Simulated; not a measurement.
# In6TeO12 (R-3): O_i (6-fold void), q = −2, part 2 of 2

Aim: the structure, spin and electronic states of O_i (6-fold void) in In6TeO12 (R-3) with charge −2. The model is a cell of 57 host atoms with 1 O put in.

Plane-wave PAW DFT, LDA; relaxation and single points of a defect supercell at fixed charge in a uniform background.

So far: Starting point; Relaxing the atoms, LDA.

## (2) Relaxing the atoms, LDA (continued)

Level of this step: plane-wave PAW DFT, LDA; relaxation of all atoms of a defect supercell at fixed charge in a uniform background.

The steps of the relaxation:

| step | energy less that of the first step (eV) | largest force component (eV/Å) |
| --- | --- | --- |
| 1 | 0.0000 | 1.8751 |
| 2 | -1.0415 | 0.5401 |
| 3 | -1.5610 | 0.5237 |
| 4 | -1.6253 | 0.4756 |
| 5 | -1.7555 | 0.7290 |
| 6 | -1.9715 | 0.7491 |
| 7 | -2.1780 | 0.5811 |
| 8 | -2.3645 | 0.4133 |
| 9 | -2.4773 | 0.2360 |
| 10 | -2.5569 | 0.2612 |
| 11 | -2.5702 | 0.2547 |
| 12 | -2.5748 | 0.1322 |
| 13 | -2.5608 | 0.2746 |
| 14 | -2.5879 | 0.0354 |
| 15 | -2.5888 | 0.0098 |

Relaxation step 13 was tried and not accepted.

The atoms that moved most (Å, from the sites as typed, ahead of the random displacement, the mean shift of all atoms taken out):

| atom | dx | dy | dz | length |
| --- | --- | --- | --- | --- |
| O58 | 0.223 | 0.166 | 1.233 | 1.264 |
| O40 | -0.018 | 0.463 | -0.212 | 0.510 |
| O33 | 0.181 | -0.264 | -0.176 | 0.366 |
| O39 | -0.289 | -0.093 | -0.148 | 0.338 |
| O45 | 0.177 | -0.190 | -0.074 | 0.270 |
| In3 | 0.216 | 0.135 | -0.081 | 0.267 |
| O23 | -0.217 | -0.078 | -0.074 | 0.242 |
| O29 | 0.062 | 0.210 | -0.049 | 0.224 |

The largest force component ends at 0.0098 eV/Å, within the tolerance of 0.02 eV/Å. The energy fell by 2.59 eV, counted from the randomly displaced start.

Neighbours of O58 at the end:

| atom | distance (Å) |
| --- | --- |
| In13 | 2.050 |
| In10 | 2.070 |
| O40 | 2.175 |
| In3 | 2.238 |
| O33 | 2.410 |
| O39 | 2.523 |
| O46 | 2.728 |
| O52 | 2.749 |
| O49 | 2.806 |

## (3) Single point on the relaxed structure

This run also reports how far each state near the gap is spread, and the spin density at the nuclei.

Contents of qm2_M2.point/input.yaml:

```yaml
crystal:
  checkpoint: "../qm2_M2.relax_smeared.run"
  host: checkpoint
total_charge: -2
basis:
  ecutwfc: 420
  xc_grid: 2
hamiltonian:
  xc: lda
kpoints:
  mp_grid: { grid: [1, 1, 1] }
magnetization:
  spin_polarized: true
  initial_magnetization: 2
  spin_locking: { lock_magnetization: hard }
scf:
  occupations: { method: fermi_dirac, width: 0.01 }
  max_iter: 80
output:
  forces: true
  eigenvalues: true
  charged_corrections:
    epsilon: [4.84, 4.84, 4.75]
    static_epsilon: [15.58, 15.58, 14.15]
    defect_position: [0.0, 1.0, 0.5]
  eigenstates: { localisation: true }
  populations: true
  efg: {}
checkpoint:
  write: "../qm2_M2.point.run"
  compress: false
  write_wavefunctions: false
  write_every: 100000
```

Run with:

```console
$ dft run input.yaml --threads 4 --pin off --max-ram 6594MiB --backend cpu --events-out ev --progress --plain --runs-dir out
```

Numbers of over 12 decimals in the logs are rounded to 6 here.

The log of the run:

```text
[...]
crystal.checkpoint: the structure is that of <dir>, a `relax` run, at its step 15: its result, under lda at a charge of -2 e; 58 atoms read, 2 with a starting moment; this run starts in the magnetic order that was found there; [...]
In, Te: output.efg is read without spin–orbit coupling, which moves field gradients at and beside such atoms by some per cent and up to a factor of two; PAW files take it under magnetization.noncollinear and magnetization.spin_orbit
[...]
Crystal: 58 atoms, lattice volume = 682.384 Å³
Basis set: ecut = 420 eV, 13385 PW (Γ), exchange–correlation on 128×128×120 points (8 copies of the dense FFT grid, shifted against one another)
Bands: 312, of which v1, the nominal top of the filled ones, is band 253 counted from 1 (252 counted from 0)
Symmetry: 1 space group operations
[...]
k-points: 1
[...]
Starting moments: Σ|m| = 2 μB on 2 of 58 sites
[...]
SCF iter   1: F=—  HF=-139236.053132 eV  |F-HF|=—  |Δ(HF+E_count)|=         —  Δρ=3.66e-2 (↑3.51e-2 ↓3.66e-2)  dr2=3.85e1  dr2_m=5.36e-1  M=2.000 μB ∫|m|=2.119 μB  β_m=0.30  ethr=3.10e-3  ⟨swp⟩=6.0  Hψ=2551  notcnv=0
[...]
SCF iter  13: F=-139225.023547 eV  HF=-139225.023547 eV  |F-HF|=3.81e-9  |Δ(HF+E_count)|=   3.47e-8  Δρ=1.03e-6 (↑9.44e-7 ↓1.03e-6)  dr2=2.33e-8  dr2_m=3.81e-10  M=2.000 μB ∫|m|=2.082 μB  ethr=1.98e-11  ⟨swp⟩=12.0  Hψ=3313  notcnv=0
SCF 1 converged in 13 iterations: F = -139225.023547 eV  dr2 = 2.33e-8
[...]
SCF converged after 13 iterations
[...]
Magnetization: 2.0000 μB (254.0000 up, 252.0000 down)
Absolute magnetization: 2.0518 μB (∫|ρ↑−ρ↓|, with the PAW one-centre terms)
[...]
Per-site moments (μB) at R_I (Å): [(0.00679162, 0.852825), (0.00623832, 0.852188), (0.016083, 0.859785), [... 55 left out ...]
Free energy (F): -139225.023547 eV
[...]
Internal energy: -139225.023547 eV  (E = F + TS)
E sigma→0 (E₀):  -139225.023547 eV
Fermi energy:    10.707247 (↑ 11.990281, ↓ 10.253746) eV
[...]
--- Forces (eV/Å), atoms counted from 1 ---
  atom   1  In    -0.00175155    -0.00033726    -0.00022296
  atom   2  In     0.00216268    -0.00338466    -0.00480864
  atom   3  In    -0.00941594     0.00668280     0.00522035
  [... 6 atoms left out ...]
  atom  10  In     0.00001722    -0.00027040    -0.00224779
  [... 2 atoms left out ...]
  atom  13  In     0.00003309     0.00663088    -0.00586267
  [... 19 atoms left out ...]
  atom  33  O     -0.00164667     0.00125141    -0.00236250
  [... 2 atoms left out ...]
  atom  36  O      0.00784691    -0.00430126     0.00363594
  [... 2 atoms left out ...]
  atom  39  O     -0.00025895    -0.00020381    -0.00234377
  atom  40  O      0.00100121    -0.00787526     0.00672823
  [... 8 atoms left out ...]
  atom  49  O     -0.00013361     0.00098265     0.00637829
  [... 5 atoms left out ...]
  atom  55  O     -0.00085378     0.00241432     0.00124545
  [... 2 atoms left out ...]
  atom  58  O      0.00286490     0.00985013     0.00086330
  max |Σ_I F_I| component: 1.36e-5 eV/Å
--- PAW observables at the nuclei: V_zz in 10²¹ V/m², potentials from the cell's mean, atoms counted from 1 ---
  [... 4 lines on atoms farther from the defect left out ...]
  atom   3  In V_zz =   -12.567619   η = 0.6374   by run symmetry: allowed
            electrostatic potential = -7941.710395 V   contact ρ = 1128380.369230 e/Å³   contact ρ_s (e/Å³): all electrons +4.064530, valence +4.028486
  [... 12 lines on atoms farther from the defect left out ...]
  atom  10  In V_zz =   -14.690888   η = 0.5896   by run symmetry: allowed
[...]
atom  13  In V_zz =   +14.358233   η = 0.8106   by run symmetry: allowed
[...]
atom  33  O  V_zz =    +1.810257   η = 0.5134   by run symmetry: allowed
[...]
atom  36  O  V_zz =    -1.868965   η = 0.9874   by run symmetry: allowed
[...]
atom  39  O  V_zz =    -3.882168   η = 0.3754   by run symmetry: allowed
[...]
atom  40  O  V_zz =    +6.797378   η = 0.7095   by run symmetry: allowed
[...]
atom  49  O  V_zz =    -2.416994   η = 0.9863   by run symmetry: allowed
[...]
atom  55  O  V_zz =    -2.411885   η = 0.9690   by run symmetry: allowed
[...]
atom  58  O  V_zz =   +15.119133   η = 0.7035   by run symmetry: allowed
[...]
F Makov-Payne    = n/a  (the rows are of the electrons' constant alone; dft place-levels tells what screens the charge)
[...]
--- Band table (eV) ---
[...]
--- Löwdin populations: 58 sites ---
  site symbol       q [e]    m [muB]
     0     In     11.9176     0.0302
     1     In     11.9152     0.0279
     2     In     11.8984     0.0336
  [... 6 atoms left out ...]
     9     In     11.8932     0.0165
  [... 2 atoms left out ...]
    12     In     11.9010     0.0173
  [... 19 atoms left out ...]
    32      O      6.7095     0.0803
  [... 2 atoms left out ...]
    35      O      6.7251     0.0109
  [... 2 atoms left out ...]
    38      O      6.7250     0.0330
    39      O      6.6115     0.3729
  [... 8 atoms left out ...]
    48      O      6.7244     0.0087
  [... 5 atoms left out ...]
    54      O      6.7236     0.0124
  [... 2 atoms left out ...]
    57      O      6.6095     0.5018
  spilling = 0.004275 (of n_electrons = 506.000000)
```

It took 24 s on 4 threads of Arm Neoverse V2, shared host; peak memory 1.4 GiB; 89 s of CPU time.

States next to the filling edge at the first k-point, on the run's own zero (eigenstates.tsv). The participation number counts the atoms that a state is spread over, of 58; bands count from 0.

| spin | band | energy (eV) | occupation | participation | largest share on | share |
| --- | --- | --- | --- | --- | --- | --- |
| down | 246 | 9.235 | 1.00 | 27.7 | O28 | 0.06 |
| down | 247 | 9.264 | 1.00 | 24.0 | O56 | 0.09 |
| down | 248 | 9.283 | 1.00 | 27.7 | O42 | 0.06 |
| down | 249 | 9.413 | 1.00 | 25.4 | O34 | 0.06 |
| down | 250 | 9.749 | 1.00 | 4.9 | O58 | 0.40 |
| down | 251 | 9.884 | 1.00 | 2.8 | O58 | 0.58 |
| down | 252 | 10.623 | 0.00 | 3.5 | O58 | 0.42 |
| down | 253 | 10.836 | 0.00 | 56.0 | Te19 | 0.03 |
| down | 254 | 13.229 | 0.00 | 14.9 | Te19 | 0.16 |
| down | 255 | 13.547 | 0.00 | 15.8 | Te21 | 0.15 |
| down | 256 | 14.089 | 0.00 | 29.0 | Te20 | 0.09 |
| up | 248 | 9.247 | 1.00 | 28.3 | O42 | 0.07 |
| up | 249 | 9.376 | 1.00 | 25.0 | O34 | 0.07 |
| up | 250 | 9.502 | 1.00 | 4.3 | O58 | 0.45 |
| up | 251 | 9.592 | 1.00 | 5.7 | O58 | 0.38 |
| up | 252 | 9.722 | 1.00 | 5.0 | O58 | 0.35 |
| up | 253 | 10.791 | 1.00 | 55.8 | Te19 | 0.03 |
| up | 254 | 13.189 | 0.00 | 14.9 | Te19 | 0.16 |
| up | 255 | 13.511 | 0.00 | 15.8 | Te21 | 0.15 |
| up | 256 | 14.056 | 0.00 | 29.1 | Te20 | 0.09 |
| up | 257 | 14.349 | 0.00 | 45.0 | In14 | 0.04 |
| up | 258 | 14.384 | 0.00 | 41.0 | In7 | 0.04 |

Under LDA at the zone centre alone, the highest filled state is spin up, spread over 56 of 58 atoms, and the lowest empty one, 0.17 eV below it, is spin down, spread over 4 of 58 atoms.

Löwdin populations of the atoms near the centre, and their excess over far atoms of the same element, which can also hold differences between inequivalent host sites (the log counts sites from 0):

| atom | distance from the centre (Å) | electrons | excess |
| --- | --- | --- | --- |
| O58 | 1.27 | 6.609 | -0.145 |
| O36 | 2.17 | 6.725 | -0.030 |
| O49 | 2.18 | 6.724 | -0.030 |
| O55 | 2.20 | 6.724 | -0.031 |
| In3 | 2.31 | 11.898 | -0.016 |
| O39 | 2.39 | 6.725 | -0.030 |
| O33 | 2.41 | 6.709 | -0.045 |
| In10 | 2.44 | 11.893 | -0.021 |

The largest moments in the atoms' spheres: O58 0.45, O40 0.33, O33 0.07, O27 0.03, O39 0.03, O29 0.02 μB.

Contact couplings A = (2/3) μ0 ge μB gN μN ρs / (2S h), for each element's most abundant magnetic isotope:

| atom | isotope | distance from the centre (Å) | contact spin density (e/Å³) | A (MHz) |
| --- | --- | --- | --- | --- |
| Te19 | 125Te | 4.41 | 13.6 | -1427.9 |
| Te20 | 125Te | 5.62 | 11.3 | -1193.1 |
| Te21 | 125Te | 5.62 | 8.36 | -880.6 |
| In14 | 115In | 4.25 | 4.70 | 343.4 |
| In16 | 115In | 5.52 | 4.65 | 339.4 |
| In7 | 115In | 5.51 | 4.64 | 338.6 |
| In5 | 115In | 5.53 | 4.62 | 337.5 |
| In1 | 115In | 4.26 | 4.55 | 332.1 |
| In9 | 115In | 2.63 | 4.52 | 330.0 |
| In18 | 115In | 2.65 | 4.47 | 326.3 |

From the caveats of place-levels on the LDA run of this state at the zone centre alone, each cut to its opening words:

- charge −2 (2 μB): how wide its charge is, is not read beside other atoms or cores, and a band state would take no correction
- charge −2 (2 μB): its only k-point is the zone centre, where a defect's energies can be off by tenths of an eV or more
- charge −2 (2 μB): the far atoms show a dipole or second moment of the defect's charge, for which the correction takes or leaves out 0.06 eV: further moments aren't read, and the [...]
- charge −2 (2 μB): its displacements don't fall off away from the defect: farther atoms stand 0.035 Å off the host's places
- charge −2 (2 μB): it set out from the moments of a save, which an earlier run chose
- charge −2 (2 μB): its moments are held at its close (magnetization.spin_locking), by a field of 0.084 eV a Bohr magneton, and its energy and levels are of the state that this [...]

## (4) Summary of results

* charge: −2
* total moment: 2.00 μB, locked in the input
* energy over the lowest state of this charge, uncorrected: 0.63 eV
* energy gained in the first finished relaxation of this state as set up: 2.59 eV, from the start as set up
* largest displacement from the places given at the start: 1.26 Å
* neighbours of O58: In 2.05, In 2.07, O 2.17, In 2.24, O 2.41, O 2.52 Å
* highest filled state at the first k-point: spin up, spread over 56 of 58 atoms
* lowest empty state at the first k-point: 0.17 eV below it, spin down, spread over 4 of 58 atoms
* largest moment in an atom's sphere: 0.45 μB on O58
* largest contact hyperfine coupling: -1428 MHz (125Te, Te19)

At charge −2 the cell relaxes by 2.59 eV from its start (a figure that depends in part on that start) in its first finished relaxation; after the last one (LDA) atoms stand up to 1.26 Å from the places given at the start; at the first k-point the highest filled state is spread over 56 of 58 atoms and the lowest empty one lies 0.17 eV below it. place-levels (LDA) holds charge −2 at 0 μB (lowest) and 2 μB (0.59 eV over the lowest), and puts (−1/−2) at 1.08 eV (no change of the lowest state) above the valence top, with a gap of 1.33 eV. Another run of this charge, with another spin or start, lies 0.63 eV lower under LDA at the zone centre alone, so this is not the ground state. The energy fell by 2.589 eV from the randomly displaced start; against the sites as typed, O58 ends farthest off, by 1.26 Å, once the mean shift is taken out. O58 ends 1.27 Å from where it was put, so the defect's name tells the start alone. Fixed occupations did not converge here, and a width of 0.01 eV did. Keep in mind: sampling at the zone centre alone can move energies of charged and open-shell states by tenths of an eV or more in cells of this size; the images are only 8.9 Å apart; LDA makes the gap too small and tends to spread out bound carriers; spin–orbit coupling, which can matter with heavy atoms, is left out.

[Logs are printed without paths, hosts, clocks, repeated set-up lines and the standing remarks that a program may print on its own settings, such as how far it seeks lower states.]

[Hosts, paths, dates, database ids (printed as entryN), source tags and the programs' standing remarks are cut or masked in the printed files.]

[A defect's name tells the site on which it was built; relaxed atoms can leave that site.]

[For some hosts the program warned that the k-mesh of the response run may be too coarse for force constants and the static dielectric constant; such warnings are not shown here.]
